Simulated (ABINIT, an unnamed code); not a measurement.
# H (I4/mmm): response to strain, field and displacements, part 2 of 3

How stiff is H (I4/mmm), and how do its ions respond?

ABINIT 10.8.3; DFT LDA, scalar-relativistic, plane waves, PseudoDojo norm-conserving pseudopotentials.

So far. Step 2 (Relaxing the cell and atoms): The volume changes by -0.2 % from the cell with which this run began. Step 5 (Zone-centre response): The acoustic modes at Γ come out as far as 0.3 cm⁻¹ from zero, where they should vanish, a small numerical error; the Born charges miss their sum rule by 1.6e-8 e, which is good. The relaxed cell has a = 2.814, c = 3.861 Å (conventional setting).

### 6. Modes with the sum rule

anaddb reads the merged derivatives and imposes the acoustic sum rule. Relaxed-ion constants follow from the clamped ones, the internal strain and the force constants.

The input, anaddb.abi:

```
ddb_filepath "gamma_DDB"
output_file "anaddb.abo"
outdata_prefix "anaddb"
asr 1
chneut 1
enunit 2
eivec 1
nph1l 1
qph1l 0.0 0.0 0.0 1.0
dieflag 3
nph2l 3
qph2l 
    1.0 0.0 0.0 0.0
    0.0 0.0 1.0 0.0
    1.0 1.0 1.0 0.0
elaflag 3
instrflag 1
```

The input, mrgddb.in:

```
gamma_DDB
merged
2
dfpt_gammao_DS2_DDB
gso_DDB
```

Started as:

```
$ mrgddb < mrgddb.in > mrgddb.log
$ OMP_NUM_THREADS=1 anaddb anaddb.abi > anaddb.log
```

anaddb.abo, the main output file:

```text
[banners, grids, parts of the stress and lines that vanish by symmetry left out]
-outvars_anaddb: echo values of input variables ----------------------

 Flags :
[...]
Dielectric Tensor and Effective Charges
[...]
Effective charge tensors after
[...]
Phonon wavevector (reduced coordinates) :  0.00000  0.00000  0.00000
 Phonon energies in Hartree :
[...]
Phonon energies in meV     :
-  0.000000E+00  0.000000E+00  0.000000E+00  2.665389E+01  2.665389E+01
-  5.048578E+02
 Phonon frequencies in cm-1    :
-  0.000000E+00  0.000000E+00  0.000000E+00  2.149781E+02  2.149781E+02
-  4.071953E+03
 Phonon frequencies in Thz     :
-  0.000000E+00  0.000000E+00  0.000000E+00  6.444881E+00  6.444881E+00
-  1.220741E+02
 Phonon energies in Kelvin  :
-  0.000000E+00  0.000000E+00  0.000000E+00  3.093055E+02  3.093055E+02
-  5.858632E+03
[...]
-  1  0.00000000E+00 -8.67564959E-05  1.64961123E-02
-     0.00000000E+00  0.00000000E+00  0.00000000E+00
-  2  0.00000000E+00 -8.67564959E-05  1.64961123E-02
-     0.00000000E+00  0.00000000E+00  0.00000000E+00
[...]
-  1  3.67753783E-07 -1.64961123E-02 -8.67564960E-05
-     0.00000000E+00  0.00000000E+00  0.00000000E+00
-  2  3.67753783E-07 -1.64961123E-02 -8.67564960E-05
-     0.00000000E+00  0.00000000E+00  0.00000000E+00
[...]
-  1  1.64963404E-02  3.67756333E-07  0.00000000E+00
-     0.00000000E+00  0.00000000E+00  0.00000000E+00
-  2  1.64963404E-02  3.67756333E-07  0.00000000E+00
-     0.00000000E+00  0.00000000E+00  0.00000000E+00
[...]
-  1  1.58517159E-04 -1.64955788E-02  0.00000000E+00
-     0.00000000E+00  0.00000000E+00  0.00000000E+00
-  2 -1.58517159E-04  1.64955788E-02  0.00000000E+00
-     0.00000000E+00  0.00000000E+00  0.00000000E+00
[...]
-  1  1.64955788E-02  1.58517159E-04  0.00000000E+00
-     0.00000000E+00  0.00000000E+00  0.00000000E+00
-  2 -1.64955788E-02 -1.58517159E-04  0.00000000E+00
-     0.00000000E+00  0.00000000E+00  0.00000000E+00
[...]
-     1          0.000000     0.000000     0.000000     0.000000
-     2          0.000000     0.000000     0.000000     0.000000
-     3          0.000000     0.000000     0.000000     0.000000
-     4          0.000000     0.000000     0.000000     0.000000
-     5          0.000000     0.000000     0.000000     0.000000
[...]
-   1     Real    0.0000E+00  0.0000E+00  0.0000E+00  0.0000E+00  0.0000E+00  0.0000E+00  0.0000E+00
[...]
-   2     Real    0.0000E+00  0.0000E+00  0.0000E+00  0.0000E+00  0.0000E+00  0.0000E+00  0.0000E+00
[...]
-   3     Real    0.0000E+00  0.0000E+00  0.0000E+00  0.0000E+00  0.0000E+00  0.0000E+00  0.0000E+00
[...]
-   4     Real    0.0000E+00  0.0000E+00  0.0000E+00  0.0000E+00  0.0000E+00  0.0000E+00  0.0000E+00
[...]
-   5     Real    0.0000E+00  0.0000E+00  0.0000E+00  0.0000E+00  0.0000E+00  0.0000E+00  0.0000E+00
[...]
Phonon at Gamma, with non-analyticity in the
[...]
Phonon energies in Hartree :
[...]
Phonon energies in meV     :
-  0.000000E+00  0.000000E+00  0.000000E+00  2.665389E+01  2.665389E+01
-  5.048578E+02
 Phonon frequencies in cm-1    :
-  0.000000E+00  0.000000E+00  0.000000E+00  2.149781E+02  2.149781E+02
-  4.071953E+03
 Phonon frequencies in Thz     :
-  0.000000E+00  0.000000E+00  0.000000E+00  6.444881E+00  6.444881E+00
-  1.220741E+02
 Phonon energies in Kelvin  :
-  0.000000E+00  0.000000E+00  0.000000E+00  3.093055E+02  3.093055E+02
-  5.858632E+03
[...]
-  1  0.00000000E+00 -8.67564959E-05  1.64961123E-02
-     0.00000000E+00  0.00000000E+00  0.00000000E+00
-  2  0.00000000E+00 -8.67564959E-05  1.64961123E-02
-     0.00000000E+00  0.00000000E+00  0.00000000E+00
[...]
-  1  3.67753783E-07 -1.64961123E-02 -8.67564960E-05
-     0.00000000E+00  0.00000000E+00  0.00000000E+00
-  2  3.67753783E-07 -1.64961123E-02 -8.67564960E-05
-     0.00000000E+00  0.00000000E+00  0.00000000E+00
[...]
Phonon at Gamma, with non-analyticity in the
[...]
Phonon energies in Hartree :
[...]
Phonon energies in meV     :
-  0.000000E+00  0.000000E+00  0.000000E+00  2.665389E+01  2.665389E+01
-  5.048578E+02
 Phonon frequencies in cm-1    :
-  0.000000E+00  0.000000E+00  0.000000E+00  2.149781E+02  2.149781E+02
-  4.071953E+03
 Phonon frequencies in Thz     :
-  0.000000E+00  0.000000E+00  0.000000E+00  6.444881E+00  6.444881E+00
-  1.220741E+02
 Phonon energies in Kelvin  :
-  0.000000E+00  0.000000E+00  0.000000E+00  3.093055E+02  3.093055E+02
-  5.858632E+03
[...]
Phonon at Gamma, with non-analyticity in the
[...]
Phonon energies in Hartree :
[...]
Phonon energies in meV     :
-  0.000000E+00  0.000000E+00  0.000000E+00  2.665389E+01  2.665389E+01
-  5.048578E+02
 Phonon frequencies in cm-1    :
-  0.000000E+00  0.000000E+00  0.000000E+00  2.149781E+02  2.149781E+02
-  4.071953E+03
 Phonon frequencies in Thz     :
-  0.000000E+00  0.000000E+00  0.000000E+00  6.444881E+00  6.444881E+00
-  1.220741E+02
 Phonon energies in Kelvin  :
-  0.000000E+00  0.000000E+00  0.000000E+00  3.093055E+02  3.093055E+02
-  5.858632E+03
[...]
-  1  3.67753783E-07 -1.64961123E-02 -8.67564960E-05
-     0.00000000E+00  0.00000000E+00  0.00000000E+00
-  2  3.67753783E-07 -1.64961123E-02 -8.67564960E-05
-     0.00000000E+00  0.00000000E+00  0.00000000E+00
[...]
-  1  1.64963404E-02  3.67756333E-07  0.00000000E+00
-     0.00000000E+00  0.00000000E+00  0.00000000E+00
-  2  1.64963404E-02  3.67756333E-07  0.00000000E+00
-     0.00000000E+00  0.00000000E+00  0.00000000E+00
[...]
-  1  1.58517159E-04 -1.64955788E-02  0.00000000E+00
-     0.00000000E+00  0.00000000E+00  0.00000000E+00
-  2 -1.58517159E-04  1.64955788E-02  0.00000000E+00
-     0.00000000E+00  0.00000000E+00  0.00000000E+00
[...]
-  1  1.64955788E-02  1.58517159E-04  0.00000000E+00
-     0.00000000E+00  0.00000000E+00  0.00000000E+00
-  2 -1.64955788E-02 -1.58517159E-04  0.00000000E+00
-     0.00000000E+00  0.00000000E+00  0.00000000E+00
[...]
Direction                     Dielectric constant
[...]
Elastic Tensor (clamped ion) (unit:10^2GP):
[...]
Elastic Tensor (relaxed ion) (unit:10^2GP):
[...]
0.0000000   0.0000000  -0.0000000  -0.0000000  16.9651216   0.0000000
  -0.0000000  -0.0000000   0.0000000   0.0000000   0.0000000  34.6671827
-
```

This step gave:

* miss of the charge sum rule: 0 e

No LO-TO term; unit eigenvectors of the mass-weighted matrix, from anaddb's displacements. Modes at Γ:

```tsv
mode	frequency (cm⁻¹)
1	0.0
2	0.0
3	0.0
4	215.0
5	215.0
6	4072.0
```

Displacements in mode 4 (215.0 cm⁻¹), the largest set to 1:
```
H1   0.01 -1.00  0.00
H2  -0.01  1.00  0.00
```

Displacements in mode 6 (4072.0 cm⁻¹), the largest set to 1:
```
H1   0.00  0.00  1.00
H2   0.00  0.00 -1.00
```

C, clamped ions (GPa):

```
 12.2   0.4   3.5   0.0   0.0   0.0
  0.4  12.2   3.5   0.0   0.0   0.0
  3.5   3.5 200.1   0.0   0.0   0.0
  0.0   0.0   0.0   6.5   0.0   0.0
  0.0   0.0   0.0   0.0   6.5   0.0
  0.0   0.0   0.0   0.0   0.0   2.9
```

C, relaxed ions (GPa):

```
12.16  0.40  3.85  0.00  0.00  0.00
 0.40 12.16  3.85  0.00  0.00  0.00
 3.85  3.85 10.10  0.00  0.00  0.00
 0.00  0.00  0.00  5.89  0.00  0.00
 0.00  0.00  0.00  0.00  5.89  0.00
 0.00  0.00  0.00  0.00  0.00  2.88
```

The rule moves no optical mode by more than 0.1 cm⁻¹.

### 7. Sum rules set otherwise (asr 0)

Without the rule the raw error of the acoustic modes shows.

anaddb.abi: that of step 6 with these lines changed.

```diff
@@ -3,4 +3,4 @@
 outdata_prefix "anaddb"
-asr 1
-chneut 1
+asr 0
+chneut 0
 enunit 2
```

mrgddb.in is that of step 6.

anaddb.abo, the main output file:

```text
[banners, grids, parts of the stress and lines that vanish by symmetry left out]
-outvars_anaddb: echo values of input variables ----------------------

 Flags :
[...]
Dielectric Tensor and Effective Charges
[...]
Effective charge tensors after
[...]
Phonon wavevector (reduced coordinates) :  0.00000  0.00000  0.00000
 Phonon energies in Hartree :
[...]
Phonon energies in meV     :
- -3.658407E-02 -3.658402E-02  3.456539E-02  2.665386E+01  2.665386E+01
-  5.048578E+02
 Phonon frequencies in cm-1    :
- -2.950704E-01 -2.950700E-01  2.787887E-01  2.149779E+02  2.149779E+02
-  4.071953E+03
 Phonon frequencies in Thz     :
- -8.845989E-03 -8.845976E-03  8.357874E-03  6.444875E+00  6.444875E+00
-  1.220741E+02
 Phonon energies in Kelvin  :
- -4.245405E-01 -4.245399E-01  4.011147E-01  3.093052E+02  3.093052E+02
-  5.858632E+03
[...]
-  1  1.68399564E-05  1.64963319E-02  0.00000000E+00
-     0.00000000E+00  0.00000000E+00  0.00000000E+00
-  2  1.68399564E-05  1.64963319E-02  0.00000000E+00
-     0.00000000E+00  0.00000000E+00  0.00000000E+00
[...]
-  1  1.64963319E-02 -1.68399564E-05  0.00000000E+00
-     0.00000000E+00  0.00000000E+00  0.00000000E+00
-  2  1.64963319E-02 -1.68399564E-05  0.00000000E+00
-     0.00000000E+00  0.00000000E+00  0.00000000E+00
[...]
-  1  1.43944266E-04 -1.64957124E-02  0.00000000E+00
-     0.00000000E+00  0.00000000E+00  0.00000000E+00
-  2 -1.43944266E-04  1.64957124E-02  0.00000000E+00
-     0.00000000E+00  0.00000000E+00  0.00000000E+00
[...]
-  1  1.64957124E-02  1.43944266E-04  0.00000000E+00
-     0.00000000E+00  0.00000000E+00  0.00000000E+00
-  2 -1.64957124E-02 -1.43944266E-04  0.00000000E+00
-     0.00000000E+00  0.00000000E+00  0.00000000E+00
[...]
-     1         -0.000000    -0.000000     0.000000     0.000000
-     2         -0.000000     0.000000     0.000000     0.000000
[...]
-     4         -0.000000    -0.000000    -0.000000     0.000000
-     5          0.000000    -0.000000     0.000000     0.000000
[...]
-   1     Real    0.0000E+00  0.0000E+00  0.0000E+00  0.0000E+00  0.0000E+00  0.0000E+00  0.0000E+00
[...]
-   2     Real    0.0000E+00  0.0000E+00  0.0000E+00  0.0000E+00  0.0000E+00  0.0000E+00  0.0000E+00
[...]
-   4     Real    0.0000E+00  0.0000E+00  0.0000E+00  0.0000E+00  0.0000E+00  0.0000E+00  0.0000E+00
[...]
-   5     Real    0.0000E+00  0.0000E+00  0.0000E+00  0.0000E+00  0.0000E+00  0.0000E+00  0.0000E+00
[...]
Phonon at Gamma, with non-analyticity in the
[...]
Phonon energies in Hartree :
[...]
Phonon energies in meV     :
- -3.658407E-02 -3.658402E-02  3.456539E-02  2.665386E+01  2.665386E+01
-  5.048578E+02
 Phonon frequencies in cm-1    :
- -2.950704E-01 -2.950700E-01  2.787887E-01  2.149779E+02  2.149779E+02
-  4.071953E+03
 Phonon frequencies in Thz     :
- -8.845989E-03 -8.845976E-03  8.357874E-03  6.444875E+00  6.444875E+00
-  1.220741E+02
 Phonon energies in Kelvin  :
- -4.245405E-01 -4.245399E-01  4.011147E-01  3.093052E+02  3.093052E+02
-  5.858632E+03
[...]
-  1  1.69070566E-05  1.64963318E-02  0.00000000E+00
-     0.00000000E+00  0.00000000E+00  0.00000000E+00
-  2  1.69070566E-05  1.64963318E-02  0.00000000E+00
-     0.00000000E+00  0.00000000E+00  0.00000000E+00
[...]
-  1  1.64963318E-02 -1.69070566E-05  0.00000000E+00
-     0.00000000E+00  0.00000000E+00  0.00000000E+00
-  2  1.64963318E-02 -1.69070566E-05  0.00000000E+00
-     0.00000000E+00  0.00000000E+00  0.00000000E+00
[...]
-  1  1.44246923E-04 -1.64957098E-02  0.00000000E+00
-     0.00000000E+00  0.00000000E+00  0.00000000E+00
-  2 -1.44246923E-04  1.64957098E-02  0.00000000E+00
-     0.00000000E+00  0.00000000E+00  0.00000000E+00
[...]
Phonon at Gamma, with non-analyticity in the
[...]
Phonon energies in Hartree :
[...]
Phonon energies in meV     :
- -3.658407E-02 -3.658402E-02  3.456539E-02  2.665386E+01  2.665386E+01
-  5.048578E+02
 Phonon frequencies in cm-1    :
- -2.950704E-01 -2.950700E-01  2.787887E-01  2.149779E+02  2.149779E+02
-  4.071953E+03
 Phonon frequencies in Thz     :
- -8.845989E-03 -8.845976E-03  8.357874E-03  6.444875E+00  6.444875E+00
-  1.220741E+02
 Phonon energies in Kelvin  :
- -4.245405E-01 -4.245399E-01  4.011147E-01  3.093052E+02  3.093052E+02
-  5.858632E+03
[...]
Phonon at Gamma, with non-analyticity in the
[...]
Phonon energies in Hartree :
[...]
Phonon energies in meV     :
- -3.658407E-02 -3.658402E-02  3.456539E-02  2.665386E+01  2.665386E+01
-  5.048578E+02
 Phonon frequencies in cm-1    :
- -2.950704E-01 -2.950700E-01  2.787887E-01  2.149779E+02  2.149779E+02
-  4.071953E+03
 Phonon frequencies in Thz     :
- -8.845989E-03 -8.845976E-03  8.357874E-03  6.444875E+00  6.444875E+00
-  1.220741E+02
 Phonon energies in Kelvin  :
- -4.245405E-01 -4.245399E-01  4.011147E-01  3.093052E+02  3.093052E+02
-  5.858632E+03
[...]
-  1  1.23406079E-05  1.64963358E-02  0.00000000E+00
-     0.00000000E+00  0.00000000E+00  0.00000000E+00
-  2  1.23406079E-05  1.64963358E-02  0.00000000E+00
-     0.00000000E+00  0.00000000E+00  0.00000000E+00
[...]
-  1  1.64963358E-02 -1.23406079E-05  0.00000000E+00
-     0.00000000E+00  0.00000000E+00  0.00000000E+00
-  2  1.64963358E-02 -1.23406079E-05  0.00000000E+00
-     0.00000000E+00  0.00000000E+00  0.00000000E+00
[...]
-  1  1.44155934E-04 -1.64957106E-02  0.00000000E+00
-     0.00000000E+00  0.00000000E+00  0.00000000E+00
-  2 -1.44155934E-04  1.64957106E-02  0.00000000E+00
-     0.00000000E+00  0.00000000E+00  0.00000000E+00
[...]
-  1  1.64957106E-02  1.44155934E-04  0.00000000E+00
-     0.00000000E+00  0.00000000E+00  0.00000000E+00
-  2 -1.64957106E-02 -1.44155934E-04  0.00000000E+00
-     0.00000000E+00  0.00000000E+00  0.00000000E+00
[...]
Direction                     Dielectric constant
[...]
Elastic Tensor (clamped ion) (unit:10^2GP):
[...]
Elastic Tensor (relaxed ion) (unit:10^2GP):
[...]
0.0000000   0.0000000  -0.0000000  -0.0000000  16.9651246   0.0000000
  -0.0000000  -0.0000000   0.0000000   0.0000000   0.0000000  34.6671827
-
```

Zone-centre frequencies as printed; negative means imaginary. Modes:

```tsv
mode	frequency (cm⁻¹)
1	-0.3
2	-0.3
3	0.28
4	215
5	215
6	4072
```

(Part 2 of 3 ends here.)

[Host names and launcher messages were left out of these logs when they were recorded.]

[Logs are printed without paths, hosts, clocks, repeated set-up lines and the standing remarks that a program may print on its own settings, such as how far it seeks lower states.]

[Hosts, paths, dates, database ids (printed as entryN), source tags and the programs' standing remarks are cut or masked in the printed files.]
